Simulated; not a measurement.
**BaTiO3 (Pm-3m): band gap by G0W0 on LDA**

Aim: the quasiparticle gap of BaTiO3 (Pm-3m), starting from LDA.

Program: an electronic-structure code. Level of theory: LDA, then G0W0 on it, plane waves, PAW. Results are calculated unless marked as measured.

**Experimental background.**

- Gap 3.28 eV: optical gap from first-derivative diffuse reflectance spectrum; UV-vis diffuse reflectance; powder (commercial cubic reference powder, crystallite size 31.8 nm) (“Influence of Rapid Heat Treatment on the Photocatalytic Activity and Stability of Barium Titanates Against a Broad Range of Pollutants”, 2024, pmc:11596716).

- Gap 3.2 eV: optical gap from first-derivative diffuse reflectance spectrum; UV-vis diffuse reflectance; powder (“Influence of Rapid Heat Treatment on the Photocatalytic Activity and Stability of Barium Titanates Against a Broad Range of Pollutants”, 2024, pmc:11596716).

Most raw output is cut from this account.

**1. Starting point**

Symmetry: Pm-3m, No. 221, cubic system. The conventional cell has a = 4.006 Å, b = 4.006 Å, c = 4.006 Å, α = 90.00°, β = 90.00°, γ = 90.00°. Ba has 12 O at 2.83 Å nearest. Ti has 6 O at 2.00 Å nearest. Nearest to O lie 2 Ti at 2.00 Å and 4 Ba at 2.83 Å. Farther neighbours and most contacts between anions are not listed.

The cell and positions come from the Crystallography Open Database and are kept as given unless a step says otherwise. Spin-orbit coupling is left out unless a step names it. The default PAW set here is soft_2. Its files were made with PBE.

**2. Bands along the symmetry lines**

Levels along a band path, at the cheap level, show where the edges lie and whether the meshes to come will hold them.

This step: DFT, LDA, plane waves, PAW.

Contents of input.yaml:

```yaml
crystal:
  lattice:
    - [4.006, 0.0, 0.0]
    - [0.0, 4.006, 0.0]
    - [0.0, 0.0, 4.006]
  atoms:
    - { symbol: Ba, position: [0.5, 0.5, 0.5] }
    - { symbol: Ti, position: [0.0, 0.0, 0.0] }
    - { symbol: O, position: [0.5, 0.0, 0.0] }
    - { symbol: O, position: [0.0, 0.5, 0.0] }
    - { symbol: O, position: [0.0, 0.0, 0.5] }
kpoints:
  mp_grid: { grid: [6, 6, 6] }
  band_path:
    path:
      - [[0.0, 0.0, 0.0], [0.0, 0.5, 0.0], [0.5, 0.5, 0.0], [0.0, 0.0, 0.0], [0.5, 0.5, 0.5], [0.0, 0.5, 0.0]]
      - [[0.5, 0.5, 0.5], [0.5, 0.5, 0.0]]
    npoints: 10
hamiltonian:
  xc: lda
scf:
  occupations: { method: fermi_dirac, width: 0.02 }
  n_extra_bands: 5
output:
  eigenvalues: true
  write_density: true
  write_potential: true
  elf: true
  volumetric_format: npy
```

Launch:

```
> dft run input.yaml --threads 3 --pin off --max-ram 92160MiB --backend cuda --events-out ev --progress --plain --runs-dir out --devices 1 --max-vram 13GiB  # rebuilt from the run's record
```

Elapsed: 3.5 s, on 1 × NVIDIA H100 80GB HBM3 (shared by 6 runs) with 3 threads of AMD EPYC 7R13 (Zen 3), shared host; peak memory 0.92 GiB.

This step gave:

* filled bands: 20
* gap: 1.719 eV
* valence top at: R
* conduction bottom at: Γ
* least direct gap: 1.824 eV

The gap is indirect, with the least direct gap 0.10 eV higher.

Electronic bands along the path, in eV, zero at the top of the highest nominally filled band:

| point | band 17 | band 18 | band 19 | band 20 | band 21 | band 22 | band 23 | band 24 |
| --- | --- | --- | --- | --- | --- | --- | --- | --- |
| Γ | -1.12 | -0.10 | -0.10 | -0.10 | 1.72 | 1.72 | 1.72 | 3.99 |
| halfway | -1.55 | -1.21 | -0.44 | -0.44 | 1.78 | 2.70 | 2.70 | 3.99 |
| X | -1.83 | -1.83 | -0.68 | -0.68 | 1.85 | 3.49 | 3.49 | 3.99 |
| halfway | -1.36 | -1.28 | -1.08 | -0.48 | 2.75 | 3.50 | 3.61 | 4.65 |
| M | -1.71 | -0.83 | -0.83 | -0.05 | 3.51 | 3.51 | 3.92 | 4.83 |
| halfway | -1.48 | -1.01 | -0.93 | -0.45 | 2.65 | 2.79 | 3.04 | 4.55 |
| Γ | -1.12 | -0.10 | -0.10 | -0.10 | 1.72 | 1.72 | 1.72 | 3.99 |
| halfway | -2.33 | -0.69 | -0.69 | -0.59 | 3.15 | 3.16 | 3.16 | 5.96 |
| R | -2.35 | 0.00 | 0.00 | 0.00 | 4.17 | 4.17 | 4.17 | 6.77 |
| halfway | -2.15 | -0.89 | -0.58 | -0.49 | 3.26 | 3.70 | 3.72 | 5.91 |
| X | -1.83 | -1.83 | -0.68 | -0.68 | 1.85 | 3.49 | 3.49 | 3.99 |
| jump to R | -2.35 | 0.00 | 0.00 | 0.00 | 4.17 | 4.17 | 4.17 | 6.77 |
| halfway | -2.45 | -0.51 | -0.51 | -0.02 | 3.81 | 3.81 | 4.04 | 6.24 |
| M | -1.71 | -0.83 | -0.83 | -0.05 | 3.51 | 3.51 | 3.92 | 4.83 |

ELF in the ac plane at fractional y = 0.000, with atoms of Ti and O within 0.2 Å of it. It is the smooth field of the valence electrons, not physical close to the nuclei.

Ten even steps from '_' (0.01) to '@' (0.81), each cell a mean:
```
--****::##@@%%**@@@@==--##++
####--..**@@@@@@@@@@--..++##
--::..__--**%%@@%%++..__..--
====--....::==++==::....--==
@@@@%%==..____..____::++@@@@
%%@@@@##::__________==%%@@@@
--##@@%%--________..++@@@@**
**%%@@%%::__________==%%@@%%
@@@@%%++..__________::**@@@@
##**++::__..::--::....--**##
::::..__::++%%%%##==..__..::
##**::..++%%@@@@@@%%--..--**
==##**::**@@%%##@@@@==::##**
__==##::##@@**--%%@@==--##--
```
Columns run along a (4.0 Å), rows up along c (4.0 Å). Atoms in or near the plane, at fractional coordinates: Ti at (0.00, 0.00), O at (0.50, 0.00), O at (0.00, 0.50).

Valence density in the ac plane at fractional y = 0.000, with atoms of Ti and O within 0.2 Å of it. It is the smooth field of the valence electrons, not physical close to the nuclei.

Ten even steps from '0' (0.0 e/Å³) to '9' (9.7 e/Å³), each cell a mean:
```
86200256310047
53100122100014
10000000000000
00000000000000
21000000000001
43100000000013
75100000000026
64100000000025
21000000000012
00000000000000
00000000000000
32000011100012
86200145310036
98300267420158
```
Columns run along a (4.0 Å), rows up along c (4.0 Å). Atoms in or near the plane, at fractional coordinates: Ti at (0.00, 0.00), O at (0.50, 0.00), O at (0.00, 0.50).

**3. The quasiparticle correction**

Now the one-shot GW correction: screening in the RPA, then the self-energy of the levels asked for.

This step: G0W0 on LDA, plane waves, PAW.

input.yaml, the sections that differ from step 2:

```yaml
kpoints:
  mp_grid: { grid: [4, 4, 4] }
scf:
  occupations: { method: fixed }
gw:
  n_empty_bands: 509
  ecut_chi: 230.0
  qp_bands: [v2, c2]
  qp_kpoints: band_edges
  screening: { model: contour_deformation }
# crystal, hamiltonian: as in step 2
# output: removed
```

The job ended after 13 s (1 × NVIDIA H100 80GB HBM3 (shared by 6 runs) with 3 threads; peak memory 1.6 GiB).

This step gave:

```
bands summed                                 : 529
RPA ε∞ on this mesh (eigenvalues)            : 7.256, 7.256, 7.256
plane waves in the screening matrix          : 485
q-points in the mesh                         : 64
G0W0 gap on the mesh                         : 3.279 eV
k of the valence top                         : -0.5, -0.5, -0.5
k of the conduction bottom                   : 0, 0, 0
starting gap on the mesh                     : 1.702 eV
Z at the valence top                         : 0.7008
Z at the conduction bottom                   : 0.7243
least direct G0W0 gap on the computed points : 3.406 eV
```

The gap on the mesh goes from 1.70 eV to 3.28 eV, a correction of +1.58 eV. Between the two edge states, bare exchange in place of the xc potential would open the gap by 12.86 eV, and correlation takes back 11.28 eV.

Limits: finite bands, cutoff and mesh; no spin-orbit coupling; coarse k mesh. v1 is the top filled band, c1 the lowest empty one. The levels before and after the correction (eV, zero at the valence-band top of each column):

|  | conduction bottom | valence top |
| --- | --- | --- |
| Kohn-Sham | 1.70 | 0.00 |
| G0W0 | 3.28 | 0.00 |

|  | level | occupation | energy (eV) |
| --- | --- | --- | --- |
| Kohn-Sham | Γ v2-v1 | 2 | -0.105 |
| Kohn-Sham | Γ c1-c2 | 0 | 1.702 |
| Kohn-Sham | (-0.5 -0.5 -0.5) v2-v1 | 2 | 0.000 |
| Kohn-Sham | (-0.5 -0.5 -0.5) c1-c2 | 0 | 4.156 |
| G0W0 | Γ v2-v1 | 2 | -0.127 |
| G0W0 | Γ c1-c2 | 0 | 3.279 |
| G0W0 | (-0.5 -0.5 -0.5) v2-v1 | 2 | 0.000 |
| G0W0 | (-0.5 -0.5 -0.5) c1-c2 | 0 | 5.638 |

Mean over the mesh in bins of 0.25 1/Å. The static inverse dielectric function, diagonal by length of q+G:

| length of q+G (Å⁻¹) | static inverse dielectric function, diagonal |
| --- | --- |
| 0.50 | 0.211 |
| 0.72 | 0.262 |
| 1.25 | 0.395 |
| 1.52 | 0.465 |
| 2.03 | 0.583 |
| 2.26 | 0.631 |
| 2.49 | 0.677 |
| 2.99 | 0.756 |
| 3.26 | 0.790 |
| 3.51 | 0.816 |
| 4.00 | 0.857 |
| 4.25 | 0.874 |
| 4.77 | 0.905 |
| 5.01 | 0.916 |
| 5.25 | 0.927 |
| 5.74 | 0.945 |
| 6.00 | 0.953 |
| 6.25 | 0.960 |
| 6.76 | 0.971 |
| 7.01 | 0.976 |
| 7.51 | 0.983 |
| 7.70 | 0.985 |

How the two edges are built up, in eV (the quasiparticle level is the starting level plus Σx plus Σc less Vxc):

| run | edge | start | Σx | Σc | Vxc | Z | QP |
| --- | --- | --- | --- | --- | --- | --- | --- |
| G0W0 | valence top | 9.89 | -25.76 | 4.48 | -20.89 | 0.70 | 9.50 |
| G0W0 | conduction bottom | 11.59 | -12.59 | -6.80 | -20.59 | 0.72 | 12.78 |

**4. What spin-orbit coupling does to the gap**

The many-body steps leave out spin-orbit coupling, so its effect is taken from a two-component run, with twice the bands.

This step: DFT, LDA with spin-orbit coupling, plane waves, PAW.

input.yaml, the sections that differ from step 3:

```yaml
kpoints:
  mp_grid: { grid: [6, 6, 6] }
  band_path:
    path: [[0.0, 0.0, 0.0], [0.0, 0.5, 0.0], [0.5, 0.5, 0.0], [0.5, 0.5, 0.5]]
    npoints: 1
scf:
  occupations: { method: fixed }
  n_extra_bands: 10
magnetization:
  noncollinear: true
  spin_orbit: true
output:
  eigenvalues: true
  write_density: true
  write_potential: true
  elf: true
  volumetric_format: npy
# crystal, hamiltonian: as in step 3
# gw: removed
```

Wall time 7.2 s (1 × NVIDIA H100 80GB HBM3 (shared by 6 runs) with 3 threads); peak memory 1 GiB; 9.7 s of CPU time.

Numbers from this step:

```
gap                  : 1.703 eV
valence top at       : R
conduction bottom at : Γ
least direct gap     : 1.763 eV
```

The gap stands −0.02 eV against LDA.

With spin-orbit coupling the LDA gap goes from 1.719 eV to 1.703 eV, a change of −0.016 eV, read at the same corners and edge points and on the mesh. Added to the G0W0 gap, 3.279 eV, it gives 3.263 eV.

**5. Summary of results**

| Property | Result |
| --- | --- |
| LDA gap | 1.72 eV, indirect |
| G0W0 gap on the mesh | 3.28 eV, from k = (-0.500, -0.500, -0.500) to k = Γ |
| with the spin-orbit change | 3.26 eV |
| GW settings | 4×4×4 mesh, 509 empty bands, screening to 230 eV |
| known limits | not at the basis limit; coarse k mesh |

The correction moves the gap on the mesh from 1.70 eV to 3.28 eV (+1.58 eV): the valence edge shifts by −0.38 eV and the conduction edge by +1.19 eV on the run's own scale. Z is 0.70 and 0.72 at the edges, as usual for well-defined quasiparticles. The GW step took 13 s, about 3.7 times the 3.5 s of the LDA step. Bands and cutoff are finite, so the gap is not at the basis limit. The miss can reach some tenths of an eV and take either sign; the mesh is an error of its own. Against experiment, by G0W0@LDA with the spin-orbit change: the gap of 3.26 eV lies −0.02 eV from the measured 3.28 eV (optical, 2024); the gap of 3.26 eV lies +0.06 eV from the measured 3.2 eV (optical, 2024). An exciton line or allowed optical edge lies below the quasiparticle gap by the binding energy; a forbidden edge can push the onset above it. The calculation has static nuclei and no excitons; a measured gap holds zero-point and thermal motion, which mostly lowers it. The 4×4×4 mesh is coarse for this cell (its supercell is 16 Å along the shortest edge). The RPA ε∞ on it, from the LDA start, is 7.26; such meshes misread the long-range screening, most where the gap is narrow. This is the ideal cubic cell; many perovskites, halides above all, are cubic only on average, and local tilts or off-centring can widen the gap.

[Paths, hosts, dates, memory and timing lines, banners, echoed tables and standing remarks are left out of the program output.]

[Logs are printed without paths, hosts, clocks, repeated set-up lines and the standing remarks that a program may print on its own settings, such as how far it seeks lower states.]

[Runs of the session that timed out or met a known fault of the program may be left out.]

[Cells called generated may have been cut or substituted from an entry of the Crystallography Open Database or the Materials Project.]

[Hosts, paths, dates, database ids (printed as entryN), source tags and the programs' standing remarks are cut or masked in the printed files.]
